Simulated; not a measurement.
# Cl_S-Pd_Zn in ZnS (F-43m), charge 0, part 2 of 2

Aim: the structure, spin and electronic states of Cl_S-Pd_Zn in ZnS (F-43m) with charge 0. The model is a cell of 54 host atoms with 1 S and 1 Zn taken out and 1 Cl and 1 Pd put in.

Plane-wave PAW DFT, r2SCAN; relaxation and single points of a defect supercell.

So far: The starting structure; Relaxing the atoms, r2SCAN.

### 3. Levels and charges at this geometry

Level of this step: plane-wave PAW DFT, r2SCAN; single point of a neutral defect supercell on the structure relaxed with r2SCAN; PAW set soft_1.

Defect states can disperse in a cell of this size, so the energy is taken again at a 2×2×2 shifted mesh, on the relaxed structure. This run also reports how far each state near the gap is spread, and the spin density at the nuclei.

The sampling is now a 2×2×2 shifted mesh.

Input file q0_M1.point/input.yaml:

```yaml
crystal:
  checkpoint: "../q0_M1.relax.run"
  host: checkpoint
basis:
  ecutwfc: 500
  xc_grid: 2
hamiltonian:
  xc: r2scan
  pseudopotentials: { kind: paw, paw: { folder: soft_1 } }
kpoints:
  mp_grid: { grid: [2, 2, 2], shift: [0.5, 0.5, 0.5] }
magnetization:
  spin_polarized: true
  initial_magnetization: 1
  spin_locking: { lock_magnetization: hard }
scf:
  occupations: { method: fermi_dirac, width: 0.01 }
  max_iter: 100
output:
  forces: true
  eigenvalues: true
  charged_corrections:
    epsilon: 6.09
    static_epsilon: 9.21
    defect_position: [0.291667, 0.625, 0.625]
  eigenstates: { localisation: true }
  populations: true
  efg: {}
checkpoint:
  read: "../q0_M1.relax.run"
  write: "../q0_M1.point.run"
  compress: false
  write_wavefunctions: false
  write_every: 100000
```

On the command line:

```
$ dft run input.yaml --threads 4 --pin off --max-ram 15073MiB --backend cpu --events-out ev --progress --plain --runs-dir out
```

Numbers of over 12 decimals in the logs are rounded to 6 here.

Output:

```text
[...]
crystal.checkpoint: the structure is that of <dir>, a `relax` run, at its step 10: its result, under r2scan at a charge of 0 e; 54 atoms read, 0 with a starting moment; crystal.structure_sha256 for this input is
Pd: output.efg is read without spin–orbit coupling, which moves field gradients at and beside such atoms by some per cent and up to a factor of two; PAW files take it under magnetization.noncollinear and magnetization.spin_orbit
[...]
Crystal: 54 atoms, lattice volume = 1057.178 Å³
Basis set: ecut = 500 eV, 26813 PW (Γ), exchange–correlation on 180×180×180 points (8 copies of the dense FFT grid, shifted against one another)
Bands: 301, of which v1, the nominal top of the filled ones, is band 247 counted from 1 (246 counted from 0)
Symmetry: 1 space group operations
[...]
k-points: 4 of 8 (time reversal used)
[...]
Stability of the state it starts from, as read at its close in the collinear treatment: not read, because the mixer in use, unlike msr1, does not test its closes by its own steps (another_mixer); its run was given moments
Starting moments: Σ|m| = 1 μB on 54 of 54 sites; this step starts from the density that it was given
[...]
SCF iter  12: F=-118138.859580 eV  HF=-118138.859580 eV  |F-HF|=1.02e-8  |Δ(HF+E_count)|=   4.12e-9  Δρ=6.22e-7 (↑6.03e-7 ↓6.22e-7)  dr2=9.86e-9  dr2_τ=1.53e-10  dr2_m=8.13e-10  M=1.000 μB ∫|m|=1.141 μB  ethr=1.55e-11  ⟨swp⟩=3.6  Hψ=6573  notcnv=0
SCF 1 converged in 12 iterations: F = -118138.859580 eV  dr2 = 9.86e-9
[...]
this state was not tested for a lower state beside it, because the mixer in use, unlike msr1, does not test its closes by its own steps (another_mixer; see scf.mixing.algorithm and scf.lower_state_search)
SCF converged after 12 iterations
Magnetization: 1.0000 μB (247.0000 up, 246.0000 down)
Absolute magnetization: 1.1408 μB (∫|ρ↑−ρ↓|, with the PAW one-centre terms)
[...]
Per-site moments (μB) at R_I (Å): [(3.748363797470334e-6, 0.958823), (0.013366, 0.958252), (3.284283286531727e-5, 0.956400), [... 51 left out ...]
Free energy (F): -118138.859580 eV
[...]
Internal energy: -118138.859580 eV  (E = F + TS)
E sigma→0 (E₀):  -118138.859580 eV
Fermi energy:    6.930843 (↑ 7.699019, ↓ 6.900599) eV
[...]
--- Forces (eV/Å), atoms counted from 1 ---
  atom   1  Zn     0.02654871     0.02272055     0.02309697
  atom   2  S      0.00084223    -0.03354745    -0.02456657
  [... 2 atoms left out ...]
  atom   5  Zn     0.02279960     0.01977963     0.02847312
  [... 4 atoms left out ...]
  atom  10  Cl     0.00501530     0.00530641     0.00564385
  [... 1 atom left out ...]
  atom  12  S     -0.03707859    -0.04117668     0.00887348
  [... 3 atoms left out ...]
  atom  16  S     -0.03022021     0.02236515    -0.03437891
  atom  17  Zn     0.01580238     0.03096284     0.03183566
  [... 3 atoms left out ...]
  atom  21  Zn     0.02866288     0.01686906     0.02529581
  [... 6 atoms left out ...]
  atom  28  S      0.01280573    -0.04332383    -0.03958267
  atom  29  Zn     0.02854332     0.01507234     0.02817291
  [... 3 atoms left out ...]
  atom  33  Zn     0.03264985     0.03201744     0.01612888
  [... 1 atom left out ...]
  atom  35  Pd    -0.00300311     0.02334904    -0.00121254
  [... 19 atoms left out ...]
  max |Σ_I F_I| component: 8.26e-4 eV/Å
--- PAW observables at the nuclei: V_zz in 10²¹ V/m², potentials from the cell's mean, atoms counted from 1 ---
  [... 8 lines on atoms farther from the defect left out ...]
  atom   5  Zn V_zz =    -1.648973   η = 0.3157   by run symmetry: allowed
            electrostatic potential = -3942.556266 V   contact ρ = 169878.758768 e/Å³   contact ρ_s (e/Å³): all electrons +0.047509, valence +0.047594
  [... 8 lines on atoms farther from the defect left out ...]
  atom  10  Cl V_zz =    -9.164974   η = 0.0221   by run symmetry: allowed
[...]
atom  12  S  V_zz =    -3.600559   η = 0.3210   by run symmetry: allowed
[...]
atom  16  S  V_zz =    +2.319614   η = 0.6435   by run symmetry: allowed
[...]
atom  17  Zn V_zz =    +7.341681   η = 0.1759   by run symmetry: allowed
[...]
atom  21  Zn V_zz =    -1.662765   η = 0.3125   by run symmetry: allowed
[...]
atom  28  S  V_zz =    -3.618349   η = 0.3195   by run symmetry: allowed
[...]
atom  29  Zn V_zz =    +7.320231   η = 0.1141   by run symmetry: allowed
[...]
atom  33  Zn V_zz =    +7.348142   η = 0.1761   by run symmetry: allowed
[...]
atom  35  Pd V_zz =    +9.185204   η = 0.4358   by run symmetry: allowed
[...]
--- Band table (eV; the first three rows and the last of 8) ---
[...]
[... further k-points left out ...]
--- Löwdin populations: 54 sites ---
  site symbol       q [e]    m [muB]
     0     Zn     10.6748    -0.0000
     1      S      7.1314     0.0148
  [... 2 atoms left out ...]
     4     Zn     10.6775     0.0011
  [... 4 atoms left out ...]
     9     Cl      7.6526     0.0010
  [... 1 atom left out ...]
    11      S      7.1282     0.1083
  [... 3 atoms left out ...]
    15      S      7.0653     0.1667
    16     Zn     10.6689     0.0001
  [... 3 atoms left out ...]
    20     Zn     10.6775     0.0011
  [... 6 atoms left out ...]
    27      S      7.1288     0.1077
    28     Zn     10.6704     0.0002
  [... 3 atoms left out ...]
    32     Zn     10.6689     0.0001
  [... 1 atom left out ...]
    34     Pd     17.2529     0.5365
  [... 19 atoms left out ...]
  spilling = 0.010527 (of n_electrons = 493.000000)
```

It took 6.3 min on 4 threads of Arm Neoverse V2, shared host; peak memory 8.3 GiB; 24 min of CPU time.

Under r2SCAN at a 2×2×2 shifted mesh the largest force component on this structure is 0.05 eV/Å.

From eigenstates.tsv, first k-point; energies on the run's zero. The participation number counts the atoms that a state is spread over, of 54; bands count from 0.

```
spin  band  energy (eV)  occupation  participation  largest share on  share
down   240        5.446        1.00           31.9               S50   0.06
down   241        5.491        1.00           35.6               S30   0.05
down   242        5.718        1.00            1.8              Pd35   0.73
down   243        5.855        1.00            2.6              Pd35   0.60
down   244        6.124        1.00            1.8              Pd35   0.74
down   245        6.523        1.00            4.5              Pd35   0.42
down   246        7.573        0.00            3.2              Pd35   0.53
down   247        8.826        0.00           49.2              Zn29   0.03
down   248        9.497        0.00           38.0              Zn17   0.06
down   249        9.720        0.00           43.5               Zn9   0.05
down   250        9.834        0.00           45.7              Zn45   0.04
  up   241        5.439        1.00           31.4               S50   0.06
  up   242        5.466        1.00           18.9              Pd35   0.18
  up   243        5.701        1.00            3.0              Pd35   0.56
  up   244        5.848        1.00            2.1              Pd35   0.68
  up   245        6.453        1.00            4.8              Pd35   0.40
  up   246        6.584        1.00            4.8              Pd35   0.39
  up   247        8.814        0.00           49.5              Zn29   0.03
  up   248        9.494        0.00           38.2              Zn17   0.06
  up   249        9.712        0.00           43.0               Zn9   0.05
  up   250        9.823        0.00           45.4              Zn45   0.04
  up   251        9.897        0.00           41.2              Zn29   0.06
```

Under r2SCAN at the first k-point of a 2×2×2 shifted mesh, the highest filled state is spin up, spread over 5 of 54 atoms, and the lowest empty one, 0.99 eV above it, is spin down, spread over 3 of 54 atoms.

Valence electrons by atom (Löwdin), nearest atoms first, with the excess over far atoms of the same element, which can also hold differences between inequivalent host sites (the log counts sites from 0):

```
atom  distance from the centre (Å)  electrons  excess
Cl10                          1.32      7.653       -
Pd35                          1.77     17.253       -
 S16                          2.86      7.065  -0.068
Zn33                          3.08     10.669  -0.006
Zn17                          3.09     10.669  -0.006
Zn29                          3.11     10.670  -0.005
 S28                          3.13      7.129  -0.004
 S12                          3.13      7.128  -0.005
```

The largest moments in the atoms' spheres: Pd35 0.50, S16 0.09, S12 0.05, S28 0.05, S40 0.01, S2 0.01 μB.

Contact couplings A = (2/3) μ0 ge μB gN μN ρs / (2S h), for each element's most abundant magnetic isotope:

```
atom  isotope  distance from the centre (Å)  contact spin density (e/Å³)  A (MHz)
 S16      33S                          2.86                         1.23     62.5
Pd35    105Pd                          1.77                       -0.522     15.9
 S12      33S                          3.13                        0.196     10.0
 S28      33S                          3.13                        0.194      9.9
  S2      33S                          6.09                        0.189      9.6
 S40      33S                          6.10                        0.189      9.6
Zn25     67Zn                          3.98                        0.192      8.0
Zn47     67Zn                          3.98                        0.192      8.0
Zn23     67Zn                          4.76                       -0.145     -6.0
Zn31     67Zn                          4.79                      -0.0742     -3.1
```

From the caveats of place-levels on the r2SCAN run of this state at a 2×2×2 shifted mesh, each cut to its opening words:

- charge 0 (1 μB): the far atoms show a dipole or second moment of the defect's charge, for which the correction takes or leaves out 0.093 eV: further moments aren't read, and [...]
- charge 0 (1 μB): its sublattices stand up to 0.0084 Å off the host's, which by the two runs' forces adds about +0.01 eV to its energy against the host's, and moves the band [...]
- charge 0 (1 μB): its displacements don't fall off away from the defect: farther atoms stand 0.047 Å off the host's places
- charge 0 (1 μB): flagged: stability check not made

### 4. Results

| Item | Value |
| --- | --- |
| charge | 0 |
| total moment | 1.00 μB, locked in the input |
| energy gained in the first finished relaxation of this state as set up | 1.35 eV, from the randomly displaced start |
| largest displacement from the ideal sites | 0.65 Å |
| atoms nearest to the centre | Cl 1.32, Pd 1.77, S 2.86, Zn 3.08, Zn 3.09, Zn 3.11, S 3.13, S 3.13 Å |
| highest filled state at the first k-point | spin up, spread over 5 of 54 atoms |
| lowest empty state at the first k-point | 0.99 eV above it, spin down, spread over 3 of 54 atoms |
| largest moment in an atom's sphere | 0.50 μB on Pd35 |
| largest contact hyperfine coupling | 62 MHz (33S, S16) |

What this shows: At charge 0 the cell relaxes by 1.35 eV from its start (a figure that depends in part on that start) in its first finished relaxation; after the last one (r2SCAN) atoms stand up to 0.65 Å from the ideal sites; at the first k-point the highest filled state is spread over 5 of 54 atoms and the lowest empty one lies 0.99 eV above it. place-levels (r2SCAN) holds charge 0 at 1 μB, and puts (+1/0) at 0.63 eV and (0/−1) at 2.05 eV above the valence top, with a gap of 2.70 eV. The energy fell by 1.354 eV from the randomly displaced start; against the sites as typed, Pd35 ends farthest off, by 0.65 Å, once the mean shift is taken out. Limits: r2SCAN makes the gap too small and tends to spread out bound carriers; spin–orbit coupling, which can matter with heavy atoms, is left out.

[Logs are printed without paths, hosts, clocks, repeated set-up lines and the standing remarks that a program may print on its own settings, such as how far it seeks lower states.]

[Hosts, paths, dates, database ids (printed as entryN), source tags and the programs' standing remarks are cut or masked in the printed files.]

[A defect's name tells the site on which it was built; relaxed atoms can leave that site.]

[For some hosts the program warned that the k-mesh of the response run may be too coarse for force constants and the static dielectric constant; such warnings are not shown here.]
